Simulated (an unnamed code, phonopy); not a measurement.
Entries from a set of simulations; values are calculated unless marked as measured.

Al (Aluminum, Fm-3m): thermal expansion from first principles. It takes space group Fm-3m (No. 225, cubic). Conventional cell: a = 4.014 Å, b = 4.014 Å, c = 4.014 Å, α = 90.00°, β = 90.00°, γ = 90.00°. Nearest to Al lie 12 Al at 2.84 Å. The calculation used DFT PBEsol, scalar-relativistic, plane waves, PAW in the unnamed code and phonopy 4.10.0, with cutoff 487.2 eV, 21×21×21 k-mesh, Methfessel-Paxton occupations, smearing width 0.2 eV, highest temperature 850 K, menu sort converge, 7×7×7 q-mesh in one of its runs. The settings of these figures are PBEsol, 487.2 eV, k 21×21×21, q 7×7×7. The volume expansion coefficient at 298 K is 64.21 1e-6/K. The C_P at 298 K is 24.06 J/mol-atom/K, the entropy at 298 K is 27.83 J/mol-atom/K and the isothermal bulk modulus at 298 K is 74.47 GPa. The Grüneisen parameter at 298 K is 2.057, the volume at 298 K is 16.54 Å³/atom and the principal linear expansion coefficients at 298 K are 21.4, 21.4, 21.4 1e-6/K. It took 7 runs, 67 min in all on 4 threads of Arm Neoverse V2, shared host (the runs of this entry). Near room temperature Aluminum expands by 64.2 × 10⁻⁶/K in volume by PBEsol, with C_P = 24.1 J/(mol K) per mole of atoms and B_T = 74.5 GPa. C_P at room temperature is 96 % of the classical 3R an atom; C_V is 93 %, and the rest is expansion work. In this metal the study includes the electrons' free energy, which adds a term that grows with temperature, so the heat capacities need not level off at 3R. The program's warnings: thermal expansion settings.

```xyz
1
Lattice="0.0000 2.0069 2.0069 2.0069 0.0000 2.0069 2.0069 2.0069 0.0000" Properties=species:S:1:pos:R:3 pbc="T T T"
Al    0.0000    0.0000    0.0000
```

[Logs are printed without paths, hosts, clocks, repeated set-up lines and the standing remarks that a program may print on its own settings, such as how far it seeks lower states.]

[Hosts, paths, dates, database ids (printed as entryN), source tags and the programs' standing remarks are cut or masked in the printed files.]

[A step with changed settings may run another functional than the one named; its input shows which.]

[Pressures of single members of a volume series are the stress at the run's cutoff; with an incomplete basis they can lie off −dE/dV of the same runs, and they are not shown converged.]
